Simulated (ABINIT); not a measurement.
An input for ABINIT 10.8.3 (LiBr (P6_3mc)):

```
acell 3*1.0 Angstrom
rprim 
  4.139870978409 -0.000000000002 0.000000000000
  -2.069935489203 3.585233435693 0.000000000000
  0.000000000000 0.000000000000 6.693291490000
ntypat 2
znucl 3 35
natom 4
typat 1 1 2 2
xred 
  0.666666666667 0.333333333333 0.876875240000
  0.333333333333 0.666666666667 0.376875240000
  0.666666666667 0.333333333333 0.498122760000
  0.333333333333 0.666666666667 0.998122760000
pp_dirpath "pseudos"
pseudos "Li.upf, Br.upf"
ecut 33
ngkpt 3 3 2
nshiftk 1
shiftk 0 0 0
kptopt 1
chksymbreak 0
istwfk *1
occopt 1
irdwfk 1
optdriver 3
nband 75
ecuteps 3.9
inclvkb 2
awtr 1
symchi 1
irdqps 1
gwcalctyp 10
nqptdm 5
qptdm 
  0.3333333333 0.0000000000 0.0000000000
  0.3333333333 0.3333333333 0.0000000000
  0.0000000000 0.0000000000 0.5000000000
  0.3333333333 0.0000000000 0.5000000000
  0.3333333333 0.3333333333 0.5000000000
indata_prefix "in"
outdata_prefix "out"
tmpdata_prefix "tmp"
```

```sh
OMP_NUM_THREADS=1 mpirun -n 4 abinit run.abi > log; mrgscr < mrgscr.stdin
```

Q: Estimate wall time and host memory on 4 MPI ranks of Intel Xeon Platinum 8259CL at 2.50GHz (Skylake/Cascade Lake), shared host.

It took 17 s; on shared hardware allow 8.7 s to 35 s. Peak host memory was 0.71 GiB.

[Paths, hosts, dates, memory and timing lines, banners, echoed tables and standing remarks are left out of the program output.]

[Logs are printed without paths, hosts, clocks, repeated set-up lines and the standing remarks that a program may print on its own settings, such as how far it seeks lower states.]

[Runs of the session that timed out or met a known fault of the program may be left out.]

[Hosts, paths, dates, database ids (printed as entryN), source tags and the programs' standing remarks are cut or masked in the printed files.]

[G0W0 gaps are taken among the corrected bands and points alone; a level outside them can change the order at an edge.]

[Where the unnamed code stands beside ABINIT at settings called matched, ABINIT's density can come from a denser mesh and the files from another edition; pairs whose starting gaps differed by over 0.03 eV were left out, so agreement reads better than it is.]
